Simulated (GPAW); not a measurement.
# Collinear magnetic orders of EuCo2P2 with GPAW

Aim: find out whether EuCo2P2 carries moments, and which collinear order costs least.

Program: GPAW 26.7.0. Level of theory: PBE with U = 6 eV on Eu f; plane waves with GPAW's PAW setups, scalar-relativistic. Results are calculated unless marked as measured.

Experimental background.

“EuCo2P2: A Model Molecular-Field Helical Heisenberg Antiferromagnet” (2015, arxiv:1512.02958) quotes from earlier work for EuCo2P2, tetragonal ThCr2Si2-type (single crystal, earlier work, 15 K): moment (ordered moment per Eu) 6.9 ± 0.1 μB [literature neutron value at 15 K, from another sample].

### 1. The structure

The structure is tetragonal, space group I4/mmm (No. 139). The conventional cell has a = 3.782 Å, b = 3.782 Å, c = 10.870 Å, α = 90.00°, β = 90.00°, γ = 90.00°. Nearest to Eu lie 8 P at 3.12 Å and 8 Co at 3.31 Å. Co has 4 P at 2.19 Å and 4 Co at 2.67 Å and 4 Eu at 3.31 Å nearest. Nearest to P lie 4 Co at 2.19 Å and 4 Eu at 3.12 Å. Farther neighbours are not listed.

The cell comes from a database of computed structures and need not be the stable phase.

### 2. Order 1, typed as ferro +++

The parallel start comes first: it fits the smallest cell, keeps the most symmetry and shows whether parallel moments form. A Hubbard term is added for the open shell, at a value in common use.

Contents of order1.py:

```python
import json
import numpy as np
from ase import Atoms
from ase.parallel import paropen, parprint
from gpaw import GPAW

atoms = Atoms(['Eu', 'Co', 'Co', 'P', 'P'],
    cell=[[-1.89075679, 1.89075679, 5.43495557],
         [1.89075679, -1.89075679, 5.43495557],
         [1.89075679, 1.89075679, -5.43495557]],
    scaled_positions=[[0.0, 0.0, 0.0],
         [0.75, 0.25, 0.5],
         [0.25, 0.75, 0.5],
         [0.64789882, 0.64789882, 0.0],
         [0.35210118, 0.35210118, 0.0]],
    pbc=True,
    magmoms=[7.0, 2.0, 2.0, 0.0, 0.0])
atoms.calc = GPAW(mode={'name': 'pw', 'ecut': 700},
    xc='PBE',
    kpts={'size': (12, 12, 12), 'gamma': True},
    occupations={'name': 'fermi-dirac', 'width': 0.05},
    convergence={'density': 1e-05, 'energy': 1e-05},
    maxiter=200,
    setups={'Eu': ':f,6.0'},
    symmetry={'tolerance': 1e-4},
    txt='order1.txt')
e = atoms.get_potential_energy(force_consistent=True)
res = {'free_energy': e, 'energy_sigma0': atoms.get_potential_energy(), 'fermi_energy': atoms.calc.get_fermi_level()}
res['moments'] = atoms.get_magnetic_moments().tolist()
res['total'] = atoms.get_magnetic_moment()
parprint('site moments (muB):', np.round(res['moments'], 3))
parprint(f"total moment: {res['total']:.3f} muB")
parprint(f'free energy: {e:.6f} eV')
atoms.calc.write('order1.gpw')
with paropen('results.json', 'w') as f:
    json.dump(res, f)
```

Launch:

```sh
$ OMP_NUM_THREADS=1 mpirun -n 4 gpaw python order1.py > order1.log
```

Numbers of over 12 decimals in the logs are rounded to 6 here.

The program printed:

```text
UserWarning: The angles between your unit-cell vectors are 143.6, 143.6 and 52.4 degrees.  Results may be wrong!  Please Niggli-reduce your unit-cell so that the angles are closer to 90 degrees:

  from ase.build import niggli_reduce
  niggli_reduce(atoms)

UserWarning: The angles between your unit-cell vectors are 143.6, 143.6 and 52.4 degrees.  Results may be wrong!  Please Niggli-reduce your unit-cell so that the angles are closer to 90 degrees:

  from ase.build import niggli_reduce
  niggli_reduce(atoms)

UserWarning: The angles between your unit-cell vectors are 143.6, 143.6 and 52.4 degrees.  Results may be wrong!  Please Niggli-reduce your unit-cell so that the angles are closer to 90 degrees:

  from ase.build import niggli_reduce
  niggli_reduce(atoms)

UserWarning: The angles between your unit-cell vectors are 143.6, 143.6 and 52.4 degrees.  Results may be wrong!  Please Niggli-reduce your unit-cell so that the angles are closer to 90 degrees:

  from ase.build import niggli_reduce
  niggli_reduce(atoms)

site moments (muB): [ 6.757  0.47   0.47  -0.01  -0.01 ]
total moment: 8.034 muB
free energy: -41.339480 eV

--- order1.txt ---
Input parameters:
  mode=PW(ecut=700),
  convergence={'density': 1e-05, 'energy': 1e-05},
  kpts=MonkhorstPack(size=(12, 12, 12), gamma=True),
  maxiter=200,
  occupations=Occupations(name='fermi-dirac', width=0.05),
  setups={'Eu': ':f,6.0'},
  symmetry=Symmetry(tolerance=0.0001),
  xc=XC(name='PBE')

Diagonalizing LCAO Hamiltonian
Converting LCAO to pw mode

       P

       PCo

            Co

       Eu

Atoms  # Å, Bohr magnetons
|   | symbol |         x |        y |        z |    initial magnetic moments |
|---|--------|-----------|----------|----------|-----------------------------|
| 0 |     Eu |  0.000000 | 0.000000 | 0.000000 | ( 0.0000,  0.0000,  7.0000) |
| 1 |     Co |  0.000000 | 1.890757 | 2.717478 | ( 0.0000,  0.0000,  2.0000) |
| 2 |     Co |  1.890757 | 0.000000 | 2.717478 | ( 0.0000,  0.0000,  2.0000) |
| 3 |      P | -0.000000 | 0.000000 | 7.042603 | ( 0.0000,  0.0000,  0.0000) |
| 4 |      P | -0.000000 | 0.000000 | 3.827309 | ( 0.0000,  0.0000,  0.0000) |

Unit cell  # Å
| periodic |         x |         y |         z |  lengths |     angles |
|----------|-----------|-----------|-----------|----------|------------|
|      yes | -1.890757 |  1.890757 |  5.434956 | 6.057117 | 143.621752 |
|      yes |  1.890757 | -1.890757 |  5.434956 | 6.057117 | 143.621752 |
|      yes |  1.890757 |  1.890757 | -5.434956 | 6.057117 |  52.393282 |

Number of symmetries: 16

BZ-sampling:
  Number of BZ points: 1728
  Number of IBZ points: 163

  Monkhorst-Pack size: [12, 12, 12]
  Monkhorst-Pack shift: [0.041667, 0.041667, 0.041667]

K-points  # in reciprocal-cell coordinates
|     |                                coordinates |     weight |
|-----|--------------------------------------------|------------|
|   0 | ( -0.00000000,  -0.00000000,  -0.00000000) | 0.00057870 |
|   1 | (  0.08333333,  -0.08333333,  -0.00000000) | 0.00231481 |
|   2 | (  0.08333333,  -0.08333333,   0.08333333) | 0.00231481 |
|   3 | (  0.08333333,  -0.00000000,  -0.00000000) | 0.00462963 |
|   4 | (  0.08333333,   0.08333333,  -0.08333333) | 0.00115741 |
|   5 | (  0.16666667,  -0.16666667,  -0.00000000) | 0.00231481 |
|   6 | (  0.16666667,  -0.16666667,   0.08333333) | 0.00462963 |
|   7 | (  0.16666667,  -0.16666667,   0.16666667) | 0.00231481 |
|   8 | (  0.16666667,  -0.08333333,  -0.00000000) | 0.00925926 |
|   9 | (  0.16666667,  -0.08333333,   0.08333333) | 0.00462963 |
| ... |                                            |            |
| 162 | (  0.50000000,   0.50000000,   0.50000000) | 0.00057870 |

Plane wave coefficients: 3303
Cutoff: 700.0 eV

Spin-components: 2 (collinear spins)
Bands:           38
Projectors:      30
Spin-degeneracy: 1
Datatype:        complex128

Parallelization:
  kpt:    4
  domain: 1
  band:   1

Density:
  Valence electrons: 45.0
  Components: 2
  Grid points: [40 40 40]
  Charge: 0.0  # |e|

Potential:
  Grid points: [40 40 40]

species:
  Eu:
    name:    Europium
    Z:       63.0
    valence: 17
    core:    46
    charge:  0.0  # [|e|]
    Hubbard: {U: 6.0,  # eV
              l: 3,
              scale: True}
    compensation charges:
      type: gauss
      rc: 0.35  # [Å]
      lmax: 2
    cutoffs:
      filter: 1.17  # [Å]
      core: 1.91  # [Å]
    projectors
    | kind |    occ | energy [eV] | rcut [Å] |
    |------|--------|-------------|----------|
    |   5s |  2.000 |     -44.666 |    1.164 |
    |   6s |  2.000 |      -3.623 |    1.164 |
    |   5p |  6.000 |     -23.775 |    1.164 |
    |   6p |  0.000 |      -1.197 |    1.164 |
    |   5d |  0.000 |      -1.557 |    1.164 |
    |   4f |  7.000 |      -2.712 |    1.164 |
    |    d |        |      25.654 |    1.164 |
    |    f |        |      24.500 |    1.164 |

    Using partial waves for Eu as LCAO basis

  Co:
    name:    Cobalt
    Z:       27.0
    valence: 9
    core:    18
    charge:  0.0  # [|e|]
    compensation charges:
      type: gauss
      rc: 0.32  # [Å]
      lmax: 2
    cutoffs:
      filter: 1.87  # [Å]
      core: 2.55  # [Å]
    projectors
    | kind |    occ | energy [eV] | rcut [Å] |
    |------|--------|-------------|----------|
    |   4s |  2.000 |      -5.469 |    1.005 |
    |   4p |  0.000 |      -1.277 |    1.058 |
    |   3d |  7.000 |      -8.205 |    1.005 |
    |    s |        |      21.742 |    1.005 |
    |    p |        |      25.934 |    1.058 |
    |    d |        |      19.007 |    1.005 |

    Using partial waves for Co as LCAO basis

  P:
    name:    Phosphorus
    Z:       15.0
    valence: 5
    core:    10
    charge:  0.0  # [|e|]
    compensation charges:
      type: gauss
      rc: 0.30  # [Å]
      lmax: 2
    cutoffs:
      filter: 1.69  # [Å]
      core: 1.81  # [Å]
    projectors
    | kind |    occ | energy [eV] | rcut [Å] |
    |------|--------|-------------|----------|
    |   3s |  2.000 |     -13.968 |    0.953 |
    |   3p |  3.000 |      -5.506 |    0.953 |
    |    s |        |      13.244 |    0.953 |
    |    p |        |      21.705 |    0.953 |
    |    d |        |       0.000 |    0.953 |

    Using partial waves for P as LCAO basis

Reference energy: -389492.058740  # eV

eigensolver:
  PPCG
  Converge bands: occupied
  niter=2

density mixing:
  MSR1-Mixer
  Pratt-step length: 0.05
  Maximum mixing coefficient: 0.75
  Old densities: 10
  SVD Regularization: 0.005
  Good broyden scale: 1.0
  Trust region scale: 1.0
  Backstep threshold: 4.0
  History deletion threshold: 6.0
  Fourier metric: weight=20.0, sigma=0.015

occupation numbers:
  Fermi-Dirac:
    width: 0.0500  # eV

poisson solver:
  ecut: 5600.0  # eV

xc functional:
  name: PBE with 2 nearest neighbor stencil

convergence criteria:
- Maximum integral of absolute [dens]ity change: 1e-05 electrons / valence electron
- Maximum [total energy] change in last 3 cyles: 1e-05 eV / valence electron
- Maximum integral of absolute [eigenst]ate change: 4e-08 eV^2 / valence electron
maximum number of iterations: 200

SCF iterations
|iter     |      energy | eigst |  dens |  magmom |
|---------|-------------|-------|-------|---------|
|iter:   1|       0s |  -42.312109 | +0.69 |       | +11.0184|
|iter:   2|      38s |  -41.056796 | -0.71 | -0.66 | +10.7969|
|iter:   3|      76s |  -41.008844 | -2.41 | -1.01 | +10.7031|
|iter:   4|     114s |  -40.972627 | -1.60 | -1.04 | +10.1033|
|iter:   5|     152s |  -41.247861 | -1.93 | -1.25 |  +9.5032|
|iter:   6|     190s |  -41.275334 | -1.78 | -1.31 |  +8.7913|
|iter:   7|     228s |  -41.342313 | -2.29 | -1.76 |  +8.0560|
|iter:   8|     267s |  -41.352169 | -2.66 | -1.76 |  +7.9677|
|iter:   9|     305s |  -41.331327 | -2.79 | -1.91 |  +7.9764|
|iter:  10|     343s |  -41.328331 | -3.59 | -2.29 |  +7.9723|
|iter:  11|     381s |  -41.327398 | -4.21 | -2.54 |  +8.0028|
|iter:  12|     419s |  -41.327015 | -4.37 | -2.84 |  +8.0331|
|iter:  13|     457s |  -41.327018c| -5.38 | -3.35 |  +8.0335|
|iter:  14|     495s |  -41.327025c| -6.14 | -3.87 |  +8.0339|
|iter:  15|     533s |  -41.327027c| -7.25 | -4.54 |  +8.0338|
|iter:  16|     561s |  -41.327028c| -7.85c| -4.89 |  +8.0339|
|iter:  17|     579s |  -41.327029c| -8.15c| -5.39c|  +8.0338|

Converged in 17 steps
Energy contributions relative to reference atoms: (reference = -389492.058740)

Energy contributions:
  Kinetic:          76.847473
  Coulomb:         -63.780867
  Zero:             -0.614533
  External:          0.000000
  Xc:              -53.766652
  Entropy:          -0.024901
  Spinorbit:         0.000000
  ----------------------------
  Free energy:     -41.339480
  Extrapolated:    -41.327029

dipole moment: (-20.598433, -20.598433, -0.555540)  # |e|*Ang

Total magnetic moment: (0.000000, 0.000000, 8.033843)

Local magnetic moments
|        x |        y |         z |
|----------|----------|-----------|
| 0.000000 | 0.000000 |  6.756790 |  # Eu   0
| 0.000000 | 0.000000 |  0.469981 |  # Co   1
| 0.000000 | 0.000000 |  0.469981 |  # Co   2
| 0.000000 | 0.000000 | -0.010317 |  # P    3
| 0.000000 | 0.000000 | -0.010317 |  # P    4

Fermi level: 10.238
Eigenvalues  # (at kpt = [-0.000, -0.000, -0.000])
| band index |      eig [eV] | occ [0-1] |      eig [eV] | occ [0-1] |
|------------|---------------|-----------|---------------|-----------|
|          0 |       -29.669 |     1.000 |       -26.534 |     1.000 |
|        ... |               |           |               |           |
|         14 |         8.636 |     1.000 |         9.052 |     1.000 |
|         15 |         8.856 |     1.000 |         9.225 |     1.000 |
|         16 |         8.856 |     1.000 |         9.570 |     1.000 |
|         17 |         8.915 |     1.000 |         9.570 |     1.000 |
|         18 |         8.937 |     1.000 |        10.409 |     0.032 |
|         19 |         8.993 |     1.000 |        11.014 |     0.000 |
|         20 |         8.993 |     1.000 |        12.568 |     0.000 |
|         21 |         9.041 |     1.000 |        12.568 |     0.000 |
|         22 |         9.128 |     1.000 |        13.967 |     0.000 |
|         23 |         9.229 |     1.000 |        14.300 |     0.000 |
|         24 |         9.229 |     1.000 |        14.444 |     0.000 |
|         25 |         9.440 |     1.000 |        15.247 |     0.000 |
|         26 |        10.302 |     0.217 |        16.104 |     0.000 |
|         27 |        12.461 |     0.000 |        16.110 |     0.000 |
|         28 |        12.461 |     0.000 |        16.604 |     0.000 |
|         29 |        13.817 |     0.000 |        16.604 |     0.000 |
|        ... |               |           |               |           |
|         37 |        19.120 |     0.000 |        19.852 |     0.000 |

No gap
No difference between direct/indirect transitions
```

Elapsed: 11 min, on 4 MPI ranks of Arm Neoverse V1, shared host; peak memory 2.2 GiB; 43 min of CPU time.

The program warns that the cell vectors are strongly skewed. A reduced cell would be the safer input.

Spin moment in the augmentation sphere by atom:

```tsv
atom	spin moment in the augmentation sphere (μB)
Eu1	6.76
Co2	0.47
Co3	0.47
P4	-0.01
P5	-0.01
```

This step gave:

- magnetization: 8.034 μB
- final state: ferromagnetic

After 17 cycles the largest moment stands at 6.76 μB.

(Part 1 of 2 ends here.)

[Logs and program files are shortened in this print: banners, set-up blocks, solver, clock and traceback lines can be left out without a mark of their own.]

[Logs are printed without paths, hosts, clocks, repeated set-up lines and the standing remarks that a program may print on its own settings, such as how far it seeks lower states.]

[Hosts, paths, dates, database ids (printed as entryN), source tags and the programs' standing remarks are cut or masked in the printed files.]

[Where a cell is said to come from a database of computed structures, the database is the Materials Project.]
